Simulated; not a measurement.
# FeSb: parallel and opposed starts

Does FeSb prefer parallel or opposed moments?

Calculated with an electronic-structure code; PBE; plane-wave spin-polarised DFT, collinear, PAW, self-consistent single point; PAW set soft_1.

The database entry behind the starting cell differs from later determinations by our own check (0.1 to 0.3 % short, probably kX units), so it need not match the best structure at ambient conditions.

In doubt: warnings of the run leave room for a lower electronic state (step 3), so energies may not be the lowest and differences between runs may mislead.

### 1. Starting point

The structure is hexagonal, space group P6_3/mmc (No. 194). The conventional cell has a = 4.060 Å, b = 4.060 Å, c = 5.130 Å, α = 90.00°, β = 90.00°, γ = 120.00°. Nearest to Fe lie 2 Fe at 2.56 Å and 6 Sb at 2.67 Å. Sb has 6 Fe at 2.67 Å nearest. Farther neighbours are not listed.

### 2. Start 1: ferro ++

The first start has every moment pointing the same way.

Contents of input.yaml:

```yaml
crystal:
  lattice:
    - [4.06, 0.0, 0.0]
    - [-2.03, 3.5160631394, 0.0]
    - [0.0, 0.0, 5.13]
  atoms:
    - { symbol: Fe, position: [0.0, 0.0, 0.0], spin: 2.8 }
    - { symbol: Fe, position: [0.0, 0.0, 0.5], spin: 2.8 }
    - { symbol: Sb, position: [0.3333333333, 0.6666666667, 0.25] }
    - { symbol: Sb, position: [0.6666666667, 0.3333333333, 0.75] }
magnetization:
  spin_polarized: true
kpoints:
  mp_grid: { grid: [10, 10, 6] }
hamiltonian:
  xc: pbe
  pseudopotentials: { kind: paw, paw: { folder: soft_1 } }
scf:
  occupations: { method: fermi_dirac, width: 0.05 }
  lower_state_search: "off"
checkpoint:
  write: ground.run
  compress: false
  write_wavefunctions: false
  write_every: 100000
```

Launch:

```sh
dft run input.yaml --threads 4 --pin off --max-ram 8192MiB --backend cpu --events-out ev --progress --plain --runs-dir out
```

Numbers of over 12 decimals in the logs are rounded to 6 here.

The program printed:

```text
Engine: dft, aarch64-unknown-linux-gnu
Pseudopotentials: kind: paw
Pseudopotential: Fe, paw, valence charge 16, recommended cutoff 420 eV (normal), soft_1/Fe.paw
Pseudopotential: Sb, paw, valence charge 15, recommended cutoff 420 eV (normal), soft_1/Sb.paw
Functional definition: PBE
  parameter kappa = 0.804
  parameter beta = 0.066725
  exchange = pbe_x(kappa = kappa, mu = beta*pi^2/3)
  correlation = pbe_c(beta = beta)
Crystal: 4 atoms, lattice volume = 73.232 Å³
Basis set: ecut = 420 eV, 1421 PW (Γ)
Bands: 41, of which v1, the nominal top of the filled ones, is band 31 counted from 1 (30 counted from 0)
Symmetry: 24 space group operations
Space group: P63/mmc (ITA 194), of the structure as read, at distance tolerance 4.2e-5 Å
Magnetic group: BNS 194.263 (UNI 1493), of the structure as read, at distance tolerance 4.2e-5 Å
k-points: 56 of 600
Non-local potential: Fe, projectors of the file, l = 0: 3, l = 1: 2, l = 2: 3, l = 3: 1
Non-local potential: Sb, projectors of the file, l = 0: 2, l = 1: 2, l = 2: 2, l = 3: 1
PAW form: soft (Blöchl's): semilocal exchange-correlation on the pseudo side does not see the compensation charge
PAW one-centre angular grid: Fe, 590 points (default); XC on 64 Gauss nodes
PAW one-centre angular grid: Sb, 590 points (default); XC on 64 Gauss nodes
Initial density: superposition of atomic densities (chi_scale 0.1, normalization cell)
Starting moments: Σ|m| = 5.6 μB on 2 of 4 sites
Initial wavefunctions: pseudopotential atomic-orbital guess
Functional: x = pbe(κ = 0.804, μ = 0.219515), c = pbe(β = 0.066725)
SCF iter   1: F=—  HF=-21931.639264 eV  |F-HF|=—  |Δ(HF+E_count)|=         —  Δρ=1.18e-1 (↑2.62e-2 ↓1.18e-1)  dr2=1.61e1  dr2_m=2.40e0  M=3.167 μB ∫|m|=3.689 μB  β_m=0.30  ethr=3.10e-3  ⟨swp⟩=6.8  Hψ=18424  notcnv=0  defer=2
preconditioner: auto → Kerker (q_TF=auto, 2.654 Å⁻¹)  [metal: Δε(μ)=0.018 eV  Ē_g=18.387 eV  σ=0.050 eV  W_gap=0.09  n_scr=22 (ndim 8)  ℏωp=29.4 eV  f_vac=0.000  D(μ)=3.89/eV (n_scr^D=40)]
spin=Collinear: Kerker preconditioning applied to the charge; magnetization (m = ρ↑ − ρ↓) channel mixes plain (no charge-response kernel on spin).
SCF iter   2: F=—  HF=-21930.347683 eV  |F-HF|=—  |Δ(HF+E_count)|=    1.29e0  Δρ=5.52e-2 (↑5.52e-2 ↓1.92e-2)  dr2=1.58e0  dr2_m=5.75e-1  M=3.734 μB ∫|m|=4.266 μB  β_m=0.30  ethr=3.10e-3  ⟨swp⟩=3.0  Hψ=10145  notcnv=0  defer=323
SCF iter   3: F=—  HF=-21930.140227 eV  |F-HF|=—  |Δ(HF+E_count)|=   2.07e-1  Δρ=3.00e-2 (↑2.86e-2 ↓3.00e-2)  dr2=1.21e0  dr2_m=4.42e-1  M=3.478 μB ∫|m|=4.074 μB  β_m=0.30  ethr=2.55e-3  ⟨swp⟩=2.1  Hψ=7085  notcnv=0  defer=306
SCF iter   4: F=—  HF=-21929.911747 eV  |F-HF|=—  |Δ(HF+E_count)|=   2.28e-1  Δρ=1.50e-2 (↑1.50e-2 ↓8.58e-3)  dr2=1.61e-1  dr2_m=7.16e-2  M=3.740 μB ∫|m|=4.325 μB  β_m=1.00  ethr=1.95e-3  ⟨swp⟩=2.8  Hψ=6829  notcnv=0  defer=306
SCF iter   5: F=—  HF=-21929.930652 eV  |F-HF|=—  |Δ(HF+E_count)|=   1.89e-2  Δρ=6.86e-3 (↑6.86e-3 ↓2.89e-3)  dr2=5.21e-2  dr2_m=7.53e-3  M=3.597 μB ∫|m|=4.278 μB  β_m=0.30  ethr=2.60e-4  ⟨swp⟩=2.2  Hψ=6798  notcnv=0  defer=300
SCF iter   6: F=—  HF=-21929.924697 eV  |F-HF|=—  |Δ(HF+E_count)|=   5.95e-3  Δρ=6.36e-3 (↑4.99e-3 ↓6.36e-3)  dr2=3.20e-3  dr2_m=2.07e-2  M=3.485 μB ∫|m|=4.181 μB  β_m=0.30  ethr=8.40e-5  ⟨swp⟩=2.2  Hψ=6735  notcnv=0  defer=300
Mixer restart at iter 6: flushing history
spin-set hold released at iteration 6 (site moments contracting): the magnetisation degrees of freedom join the quasi-Newton model from the next iteration; the mixer history was flushed
SCF iter   7: F=—  HF=-21929.930112 eV  |F-HF|=—  |Δ(HF+E_count)|=   5.41e-3  Δρ=6.56e-3 (↑5.35e-3 ↓6.56e-3)  dr2=2.68e-3  dr2_m=2.32e-2  M=3.425 μB ∫|m|=4.124 μB  β_m=0.35  ethr=5.16e-6  ⟨swp⟩=2.2  Hψ=7243  notcnv=0  defer=300
SCF iter   8: F=—  HF=-21929.946683 eV  |F-HF|=—  |Δ(HF+E_count)|=   1.66e-2  Δρ=5.62e-3 (↑4.66e-3 ↓5.62e-3)  dr2=2.29e-3  dr2_m=1.75e-2  M=3.238 μB ∫|m|=3.934 μB  β_m=0.37  ethr=4.32e-6  ⟨swp⟩=2.0  Hψ=8260  notcnv=0  defer=300
SCF iter   9: F=—  HF=-21929.955575 eV  |F-HF|=—  |Δ(HF+E_count)|=   8.89e-3  Δρ=3.68e-3 (↑3.68e-3 ↓8.78e-4)  dr2=6.04e-3  dr2_m=3.11e-3  M=3.112 μB ∫|m|=3.782 μB  β_m=0.60  ethr=3.69e-6  ⟨swp⟩=2.2  Hψ=7403  notcnv=0  defer=301
SCF iter  10: F=—  HF=-21929.958287 eV  |F-HF|=—  |Δ(HF+E_count)|=   2.71e-3  Δρ=7.71e-4 (↑4.23e-4 ↓7.71e-4)  dr2=1.77e-4  dr2_m=2.26e-4  M=2.938 μB ∫|m|=3.585 μB  β_m=0.65  ethr=3.69e-6  ⟨swp⟩=2.1  Hψ=8541  notcnv=0  defer=299
SCF iter  11: F=—  HF=-21929.958416 eV  |F-HF|=—  |Δ(HF+E_count)|=   1.29e-4  Δρ=7.70e-4 (↑7.70e-4 ↓4.69e-4)  dr2=9.76e-4  dr2_m=2.55e-5  M=2.938 μB ∫|m|=3.577 μB  β_m=0.65  ethr=2.85e-7  ⟨swp⟩=2.0  Hψ=8054  notcnv=0  defer=299
SCF iter  12: F=—  HF=-21929.958361 eV  |F-HF|=—  |Δ(HF+E_count)|=   5.49e-5  Δρ=1.86e-4 (↑6.12e-5 ↓1.86e-4)  dr2=3.34e-5  dr2_m=4.47e-6  M=2.921 μB ∫|m|=3.553 μB  β_m=0.83  ethr=2.85e-7  ⟨swp⟩=2.0  Hψ=6467  notcnv=0  defer=299
SCF iter  13: F=—  HF=-21929.958362 eV  |F-HF|=—  |Δ(HF+E_count)|=   1.24e-6  Δρ=7.18e-5 (↑5.33e-5 ↓7.18e-5)  dr2=7.85e-6  dr2_m=4.89e-7  M=2.920 μB ∫|m|=3.551 μB  β_m=0.91  ethr=5.39e-8  ⟨swp⟩=1.5  Hψ=4663  notcnv=0  defer=299
SCF iter  14: F=—  HF=-21929.958363 eV  |F-HF|=—  |Δ(HF+E_count)|=   6.96e-7  Δρ=2.30e-5 (↑1.47e-5 ↓2.30e-5)  dr2=2.91e-7  dr2_m=1.47e-7  M=2.920 μB ∫|m|=3.551 μB  β_m=0.88  ethr=1.27e-8  ⟨swp⟩=2.0  Hψ=5084  notcnv=0  defer=299
SCF iter  15: F=—  HF=-21929.958363 eV  |F-HF|=—  |Δ(HF+E_count)|=   2.02e-7  Δρ=1.34e-5 (↑8.63e-6 ↓1.34e-5)  dr2=4.24e-7  dr2_m=5.48e-9  M=2.920 μB ∫|m|=3.550 μB  β_m=0.94  ethr=1.61e-10  ⟨swp⟩=3.0  Hψ=11473  notcnv=0
SCF iter  16: F=-21929.958363 eV  HF=-21929.958363 eV  |F-HF|=8.12e-9  |Δ(HF+E_count)|=   1.70e-8  Δρ=1.89e-6 (↑1.71e-6 ↓1.89e-6)  dr2=1.31e-8  dr2_m=1.74e-10  M=2.920 μB ∫|m|=3.550 μB  ethr=1.61e-10  ⟨swp⟩=1.0  Hψ=9458  notcnv=0
SCF 1 converged in 16 iterations: F = -21929.958363 eV  dr2 = 1.31e-8
  greatest PAW one-centre occupation: 1.001 electrons in one spin orbital (limit 2), on the Fe atom at site 1 (counted from 0), in its partial waves of l = 1
SCF converged after 16 iterations
Magnetization: 2.9199 μB (32.4599 up, 29.5401 down)
Absolute magnetization: 3.5512 μB (∫|ρ↑−ρ↓|, with the PAW one-centre terms)
Spin contamination: 0.1171 ħ² per cell (⟨S²⟩ above its minimum at these occupations)
Per-site moments (μB) at R_I (Å): [(1.584347, 1.0580625), (1.584347, 1.0580625), (-0.068560, 1.102181), (-0.068560, 1.102181)]
Free energy (F): -21929.958363 eV
Harris-Foulkes:  -21929.958363 eV  (|F-HF|=8.12e-9)
Internal energy: -21929.917834 eV  (E = F + TS)
E sigma→0 (E₀):  -21929.938098 eV
Entropy (-TS):   -0.040529 eV (-10.132 meV/atom)
Fermi energy:    14.415153 eV
--- Per-component energies (eV) ---
  E_band       = -753.649101
  E_kinetic    = 990.916582
  E_local      = -8054.214730  (includes V_loc(G=0)·N_el)
  E_nonlocal   = 1366.027976
  E_hartree    = 3393.319680
  E_xc         = -417.632269
  E_vxc        = -464.561374  (∫ρ·V_xc dr)
  E_paw        = -11859.353725  (= ΣΔE_a)
  E_vpaw       = -1378.463602  (= ΣTr[D̂ρ^β])
  E_aug_tail   = -0.001782  (compensation charges beyond the density's cutoff)
  E_ewald      = -7348.979566
  E_smearing   = -0.040529  (= −TS)
  E_closure    = 0.000000  (closes the sum)
  Σ components = -21929.958363   (vs F -21929.958363, Δ=0.00e0)
```

Elapsed: 7.5 s, on 4 threads of Arm Neoverse V1, shared host; peak memory 0.51 GiB.

Site moment by atom:

| atom | site moment (μB) |
| --- | --- |
| Fe1 | 1.58 |
| Fe2 | 1.58 |
| Sb3 | -0.07 |
| Sb4 | -0.07 |

The run ends ferromagnetic, with moments up to 1.58 μB.

### 3. Order 2, typed as antiferro +−

Now an order with opposed moments, at the same cutoff and smearing.

Changes to input.yaml since step 2:

```diff
@@ -7,3 +7,3 @@
     - { symbol: Fe, position: [0.0, 0.0, 0.0], spin: 2.8 }
-    - { symbol: Fe, position: [0.0, 0.0, 0.5], spin: 2.8 }
+    - { symbol: Fe, position: [0.0, 0.0, 0.5], spin: -2.8 }
     - { symbol: Sb, position: [0.3333333333, 0.6666666667, 0.25] }
```

The program printed:

```text
[...]
Crystal: 4 atoms, lattice volume = 73.232 Å³
Basis set: ecut = 420 eV, 1421 PW (Γ)
Bands: 41, of which v1, the nominal top of the filled ones, is band 31 counted from 1 (30 counted from 0)
Symmetry: 12 space group operations
[...]
k-points: 72 of 600
[...]
Starting moments: Σ|m| = 5.6 μB on 2 of 4 sites
Starting magnetic order: altermagnet, g-wave, bulk spin-momentum locking; spin-degenerate planes through Γ normal to [0 0 1], [1 -1 0], [1 2 0], [2 1 0] of the run's lattice
[...]
SCF iter   1: F=—  HF=-21931.387316 eV  |F-HF|=—  |Δ(HF+E_count)|=         —  Δρ=9.44e-2 (↑9.43e-2 ↓9.44e-2)  dr2=1.82e1  dr2_m=3.14e0  M=-0.000 μB ∫|m|=3.394 μB  β_m=0.30  ethr=3.10e-3  ⟨swp⟩=6.0  Hψ=23517  notcnv=0  defer=9
[...]
SCF iter  27: F=-21929.636568 eV  HF=-21929.636568 eV  |F-HF|=1.64e-9  |Δ(HF+E_count)|=   8.06e-7  Δρ=1.25e-6 (↑1.25e-6 ↓7.37e-7)  dr2=2.15e-9  dr2_m=4.05e-10  M=-0.000 μB ∫|m|=2.749 μB  ethr=1.83e-11  ⟨swp⟩=1.0  Hψ=17923  notcnv=0
SCF 1 converged in 27 iterations: F = -21929.636568 eV  dr2 = 2.15e-9
[...]
No search for a lower state was made along the close's negative reading: the deck asks for none (scf.lower_state_search: off) (following: asked_to_warn; scf.lower_state_search in the input reference).
SCF converged after 27 iterations
an eigenvalue changed by more than its tolerance at an iteration that met the thresholds in force, so the SCF went on 2 times, its first undamped step at iteration 25: the last check found none over its tolerance
Magnetization: -0.0001 μB (31.0000 up, 31.0000 down)
Absolute magnetization: 2.7523 μB (∫|ρ↑−ρ↓|, with the PAW one-centre terms)
[...]
Per-site moments (μB) at R_I (Å): [(1.251203, 1.0580625), (-1.251280, 1.0580625), (8.847982883586274e-7, 1.102181), (8.84798288319215e-7, 1.102181)]
Free energy (F): -21929.636568 eV
[...]
Internal energy: -21929.585876 eV  (E = F + TS)
E sigma→0 (E₀):  -21929.611222 eV
Entropy (-TS):   -0.050693 eV (-12.673 meV/atom)
Fermi energy:    14.445092 eV
[...]
```

The job ended after 15 s (4 threads; peak memory 0.57 GiB).

Site moment by atom:

| atom | site moment (μB) |
| --- | --- |
| Fe1 | 1.25 |
| Fe2 | -1.25 |
| Sb3 | 0.00 |
| Sb4 | 0.00 |

The run ends antiferromagnetic, with moments up to 1.25 μB, 80.4 meV an atom above the first run in free energy.

### 4. Run 3 (antiferro q=(0,1/2,0) +−+−)

Wavevectors q are in fractions of the reciprocal vectors of the first cell as typed.

This order needs a doubled cell of 8 atoms.

input.yaml, the sections that differ from step 3:

```yaml
crystal:
  lattice:
    - [4.06, 0.0, 0.0]
    - [-4.06, 7.0321262788, 0.0]
    - [0.0, 0.0, 5.13]
  atoms:
    - { symbol: Fe, position: [0.0, 0.0, 0.0], spin: 2.8 }
    - { symbol: Fe, position: [0.0, 0.5, 0.0], spin: -2.8 }
    - { symbol: Fe, position: [0.0, 0.0, 0.5], spin: 2.8 }
    - { symbol: Fe, position: [0.0, 0.5, 0.5], spin: -2.8 }
    - { symbol: Sb, position: [0.3333333333, 0.3333333334, 0.25] }
    - { symbol: Sb, position: [0.3333333333, 0.8333333333, 0.25] }
    - { symbol: Sb, position: [0.6666666667, 0.1666666666, 0.75] }
    - { symbol: Sb, position: [0.6666666667, 0.6666666666, 0.75] }
kpoints:
  mp_grid: { grid: [10, 5, 6] }
# magnetization, hamiltonian, scf, checkpoint: as in step 3
```

The program printed:

```text
[...]
Crystal: 8 atoms, lattice volume = 146.464 Å³
Basis set: ecut = 420 eV, 2855 PW (Γ)
Bands: 82, of which v1, the nominal top of the filled ones, is band 62 counted from 1 (61 counted from 0)
Symmetry: 8 space group operations
[...]
k-points: 72 of 300
[...]
Starting moments: Σ|m| = 11.2 μB on 4 of 8 sites
[...]
Per-site moments (μB) at R_I (Å): [(1.831311, 1.0580625), (-1.831340, 1.0580625), (1.831311, 1.0580625), (-1.831340, 1.0580625), (0.018871, 1.102181), (-0.018870, 1.102181), (-0.018870, 1.102181), (0.018871, 1.102181)]
Free energy (F): -43860.122061 eV
[...]
Internal energy: -43860.055449 eV  (E = F + TS)
E sigma→0 (E₀):  -43860.088755 eV
Entropy (-TS):   -0.066612 eV (-8.327 meV/atom)
Fermi energy:    14.466400 eV
[...]
[key lines of the parts left out:]
SCF converged after 19 iterations
Magnetization: -0.0001 μB (62.0000 up, 62.0000 down)
```

It took 58 s on 4 threads; peak memory 1.3 GiB.

Site moment by atom:

```csv
atom,site moment (μB)
Fe1,1.83
Fe2,-1.83
Fe3,1.83
Fe4,-1.83
Sb5,0.02
Sb6,-0.02
Sb7,-0.02
Sb8,0.02
```

The run ends antiferromagnetic, with moments up to 1.83 μB, 25.7 meV an atom below the first run in free energy.

### 5. Order 4, typed as antiferro q=(0,0,1/2) +−+−

A self-consistent run from these starting moments shows which magnetic state they lead to.

The cell is doubled to 8 atoms to hold this order.

This run holds the same structure in another cell (b 8.120 → 4.060 Å, c 5.130 → 10.260 Å).

input.yaml, the sections that differ from step 4:

```yaml
crystal:
  lattice:
    - [4.06, 0.0, 0.0]
    - [-2.03, 3.5160631394, 0.0]
    - [0.0, 0.0, 10.26]
  atoms:
    - { symbol: Fe, position: [0.0, 0.0, 0.0], spin: 2.8 }
    - { symbol: Fe, position: [0.0, 0.0, 0.5], spin: -2.8 }
    - { symbol: Fe, position: [0.0, 0.0, 0.25], spin: 2.8 }
    - { symbol: Fe, position: [0.0, 0.0, 0.75], spin: -2.8 }
    - { symbol: Sb, position: [0.3333333333, 0.6666666667, 0.125] }
    - { symbol: Sb, position: [0.3333333333, 0.6666666667, 0.625] }
    - { symbol: Sb, position: [0.6666666667, 0.3333333333, 0.375] }
    - { symbol: Sb, position: [0.6666666667, 0.3333333333, 0.875] }
kpoints:
  mp_grid: { grid: [10, 10, 3] }
# magnetization, hamiltonian, scf, checkpoint: as in step 4
```

The program printed:

```text
[...]
Crystal: 8 atoms, lattice volume = 146.464 Å³
Basis set: ecut = 420 eV, 2867 PW (Γ)
Bands: 82, of which v1, the nominal top of the filled ones, is band 62 counted from 1 (61 counted from 0)
[... 1 set-up line left out ...]
[...]
k-points: 28 of 300 (time reversal used)
[...]
Starting moments: Σ|m| = 11.2 μB on 4 of 8 sites
[...]
Per-site moments (μB) at R_I (Å): [(1.591877, 1.058062), (-1.591877, 1.0580625), (1.591877, 1.0580625), (-1.591877, 1.058062), (-0.048713, 1.102181), (0.048713, 1.102181), (-1.8755251010543994e-16, 1.102181), (2.599263800157466e-16, 1.102181)]
Free energy (F): -43859.702897 eV
[...]
Internal energy: -43859.625882 eV  (E = F + TS)
E sigma→0 (E₀):  -43859.664389 eV
Entropy (-TS):   -0.077014 eV (-9.627 meV/atom)
Fermi energy:    14.471495 eV
[...]
[key lines of the parts left out:]
SCF converged after 16 iterations
Magnetization: 0.0000 μB (62.0000 up, 62.0000 down)
```

Run time: 16 s. Hardware: 4 threads; peak memory 0.75 GiB; 63 s of CPU time.

The run ends antiferromagnetic, with moments up to 1.59 μB, 26.7 meV an atom above the first run in free energy.

### 6. Order 5, typed as antiferro q=(0,1/2,0) +−−+

A self-consistent run from these starting moments shows which magnetic state they lead to.

This order needs a doubled cell of 8 atoms.

input.yaml, the sections that differ from step 5:

```yaml
crystal:
  lattice:
    - [4.06, 0.0, 0.0]
    - [-4.06, 7.0321262788, 0.0]
    - [0.0, 0.0, 5.13]
  atoms:
    - { symbol: Fe, position: [0.0, 0.0, 0.0], spin: 2.8 }
    - { symbol: Fe, position: [0.0, 0.5, 0.0], spin: -2.8 }
    - { symbol: Fe, position: [0.0, 0.0, 0.5], spin: -2.8 }
    - { symbol: Fe, position: [0.0, 0.5, 0.5], spin: 2.8 }
    - { symbol: Sb, position: [0.3333333333, 0.3333333334, 0.25] }
    - { symbol: Sb, position: [0.3333333333, 0.8333333333, 0.25] }
    - { symbol: Sb, position: [0.6666666667, 0.1666666666, 0.75] }
    - { symbol: Sb, position: [0.6666666667, 0.6666666666, 0.75] }
kpoints:
  mp_grid: { grid: [10, 5, 6] }
# magnetization, hamiltonian, scf, checkpoint: as in step 5
```

The program printed:

```text
[...]
Crystal: 8 atoms, lattice volume = 146.464 Å³
Basis set: ecut = 420 eV, 2855 PW (Γ)
Bands: 82, of which v1, the nominal top of the filled ones, is band 62 counted from 1 (61 counted from 0)
[... 1 set-up line left out ...]
[...]
k-points: 72 of 300
[...]
Starting moments: Σ|m| = 11.2 μB on 4 of 8 sites
[...]
Free energy (F): -43859.356418 eV
[...]
Internal energy: -43859.259628 eV  (E = F + TS)
E sigma→0 (E₀):  -43859.308023 eV
Entropy (-TS):   -0.096790 eV (-12.099 meV/atom)
Fermi energy:    14.431852 eV
[...]
[key lines of the parts left out:]
SCF converged after 17 iterations
Magnetization: 0.0000 μB (62.0000 up, 62.0000 down)
```

The job ended after 27 s (4 threads; peak memory 1.2 GiB; 1.7 min of CPU time).

The run ends antiferromagnetic, with moments up to 1.68 μB, 70.0 meV an atom above the first run in free energy.

### 7. Energies of the orders

Lowest of the starts tried; no proof of the ground state. Ranking, by row:

```csv
typed order,final state,order kept,energy over the lowest (meV an atom),energy (meV a magnetic atom),largest moment (μB),net moment (μB a cell),atoms
"antiferro q=(0,1/2,0) +-+-",antiferromagnetic,yes,0,0,1.831,0,8
ferro ++,ferromagnetic,yes,25.67,51.33,1.584,2.92,4
"antiferro q=(0,0,1/2) +-+-",antiferromagnetic,yes,52.4,104.8,1.592,0,8
"antiferro q=(0,1/2,0) +--+",antiferromagnetic,yes,95.7,191.4,1.675,0,8
antiferro +-,antiferromagnetic,yes,106.1,212.2,1.251,0,4
```

### 8. Summary of results

```
lowest state found                : antiferromagnetic (typed antiferro q=(0,1/2,0) +−+−)
largest site moment in that state : 1.83 μB
net moment a cell in that state   : 0 μB
next state                        : ferromagnetic, 51.3 meV a magnetic atom higher
```

**Reading.** Of the runs that finished, the antiferromagnetic state from the start «antiferro q=(0,1/2,0) +−+−» lies lowest, with moments up to 1.83 μB, 51 meV a magnetic atom below the next, a ferromagnetic state. The moment on Fe1 and its copies runs from 1.25 to 1.83 μB over the orders, so it hangs on the order, and a model of rigid spins is rough.

**Limits.** Only free energies at a smearing of 0.05 eV are compared; with states at the Fermi level the differences shift at zero width. Only the starts of this study were tried, which is no proof of the ground state: further patterns and wavevectors are not in the ranking. The cell is a database entry; whether it is the phase that this substance takes at low temperature was not checked, so the results belong to this structure alone. The program's own search for lower states was off in the run that this rests on.

[Logs and program files are shortened in this print: banners, set-up blocks, solver, clock and traceback lines can be left out without a mark of their own.]

[Logs are printed without paths, hosts, clocks, repeated set-up lines and the standing remarks that a program may print on its own settings, such as how far it seeks lower states.]

[Hosts, paths, dates, database ids (printed as entryN), source tags and the programs' standing remarks are cut or masked in the printed files.]

[Where a cell is said to come from a database of computed structures, the database is the Materials Project.]
